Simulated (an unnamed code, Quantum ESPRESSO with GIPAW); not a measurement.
# RbBH4: reducing one 1H shielding tensor by hand

A GIPAW calculation (PBE, plane-wave PAW, Quantum ESPRESSO with GIPAW in a patched development version; no macroscopic shape term) gives this shielding tensor, in ppm and Cartesian axes, for one H site of RbBH4 (atom 3; bound to B; site symmetry 1):

```
     22.114        0.410       -1.269
      0.335       21.990       -0.577
     -1.517       -0.974       20.792
```

The cell is the C222 form of a database entry, hydrogen atoms relaxed, static and at 0 K.

**Task.** Find the isotropic shielding, the principal values, span and skew, and the reduced anisotropy and asymmetry.

1. The isotropic value is a third of the trace: (22.114 + 21.990 + 20.792) / 3 = 21.63 ppm.

2. Line positions depend to first order on the symmetric part alone, (σ + σᵀ)/2. The antisymmetric part, at most 0.20 ppm here, drops out. Less the isotropic value, the symmetric part is

```
      0.482        0.372       -1.393
      0.372        0.358       -0.776
     -1.393       -0.776       -0.840
```

3. For this traceless matrix D, let p = tr(D²)/6 = 1.071 and q = det(D)/2 = -0.1041. With φ = arccos(q / p^(3/2)) / 3 = 31.80°, the eigenvalues are 2√p cos(φ + 120°·m): 1.76, 0.06 and -1.82. So σ11 = 19.81, σ22 = 21.70 and σ33 = 23.39 ppm.

4. Span Ω = σ33 − σ11 = 3.58 ppm. Skew κ = 3(σ_iso − σ22)/Ω = -0.05.

5. In the Haeberlen order, zz is the value farthest from σ_iso (19.81), yy the nearest (21.70). The reduced anisotropy is σ_zz − σ_iso = -1.82 ppm and η = (σ_yy − σ_xx)/(σ_zz − σ_iso) = 0.93.

6. From the shielding alone, a static powder pattern of a rigid site is 3.58 ppm wide, with its peak 1.69 ppm from the most shielded edge; dipolar couplings among these abundant spins would blur it.

Measured cost of this study's runs, whether or not they are used above (PBE+D3(BJ), RbBH4, 6 atoms, k-mesh 7×7×6, cutoff 55 Ry), all on 2 MPI ranks of Arm Neoverse V2, shared host:

| program | run | wall time |
| --- | --- | --- |
| Quantum ESPRESSO's pw.x | SCF | 15 s |
| Quantum ESPRESSO's gipaw.x | NMR shieldings | 2.7 min |

Each time is that of one step. Some steps read the files of earlier runs, which need not all be listed here.

[Banner, clock, file and message-heading lines were taken out of the pw.x and gipaw.x logs.]

[Logs are printed without paths, hosts, clocks, repeated set-up lines and the standing remarks that a program may print on its own settings, such as how far it seeks lower states.]

[Hosts, paths, dates, database ids (printed as entryN), source tags and the programs' standing remarks are cut or masked in the printed files.]

[This study's Quantum ESPRESSO runs used a patched development version (8.0dev).]
